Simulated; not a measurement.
The system is LuAs (Fm-3m), space group Fm-3m.

```xyz
2
Lattice="0.0000 2.8048 2.8048 2.8048 0.0000 2.8048 2.8048 2.8048 0.0000" Properties=species:S:1:pos:R:3 pbc="T T T"
Lu    2.8048    2.8048    2.8048
As    0.0000    0.0000    0.0000
```

Method: DFT PBEsol, scalar-relativistic, plane waves, PAW. Run with cutoff 420 eV, 6×6×6 k-mesh, Methfessel-Paxton occupations, smearing width 0.2 eV, 8×8×8 scattering mesh, electron occupations off, 2×2×2 q-mesh. The resistivity is not converged: the component that moves most changes by 62 % between the two finest meshes at 300 K.

**Question.** Give the Eliashberg function α²F against phonon energy at this level of theory.

λ = 2∫α²F(ω)/ω dω weights soft modes most: the lower half of the spectrum holds 6 % of the area but 12 % of λ. The coupling constant from the curve is λ = 0.12; modes below 20.7 meV give half. Distinct peaks of the Eliashberg function α²F (α²F) stand at 19.91 and 21.66 meV; the one at 19.9 meV is strongest.

Eliashberg function α²F against phonon energy; read off at these points:

| phonon energy (meV) | α²F | α²F tr |
| --- | --- | --- |
| 2.0 | 0 | 0 |
| 3.0 | 1.0e-4 | 0 |
| 4.0 | 3.0e-4 | 1.1e-4 |
| 5.0 | 9.0e-4 | 4.5e-4 |
| 6.0 | 0.00154 | 9.4e-4 |
| 7.0 | 0.00205 | 0.00155 |
| 8.0 | 0.00364 | 0.00351 |
| 9.0 | 0.00855 | 0.0107 |
| 10.0 | 0.0235 | 0.0277 |
| 11.0 | 0.0169 | 0.0211 |
| 12.0 | 0.0120 | 0.0158 |
| 13.0 | 0.0175 | 0.0232 |
| 14.0 | 0.0225 | 0.0275 |
| 15.0 | 0.00917 | 0.0136 |
| 16.0 | 0.00252 | 0.00404 |
| 17.0 | 2.0e-4 | 4.9e-4 |
| 18.0 | 0 | 0 |
| 19.0 | 0 | 0 |
| 20.0 | 0.482 | 0.447 |
| 21.0 | 0.358 | 0.405 |
| 21.7 | 0.320 | 0.274 |
| 22.0 | 0.270 | 0.203 |
| 23.0 | 0.0786 | 0.106 |
| 24.0 | 0.0278 | 0.0387 |

The run (DFPT phonons and electron-phonon coupling, PBEsol, LuAs, 2 atoms, k-mesh 6×6×6, cutoff 420 eV, q-mesh 2×2×2, dense mesh 8×8×8) took 29 s on 4 threads of Arm Neoverse V1, shared host.

[Logs are printed without paths, hosts, clocks, repeated set-up lines and the standing remarks that a program may print on its own settings, such as how far it seeks lower states.]

[Hosts, paths, dates, database ids (printed as entryN), source tags and the programs' standing remarks are cut or masked in the printed files.]
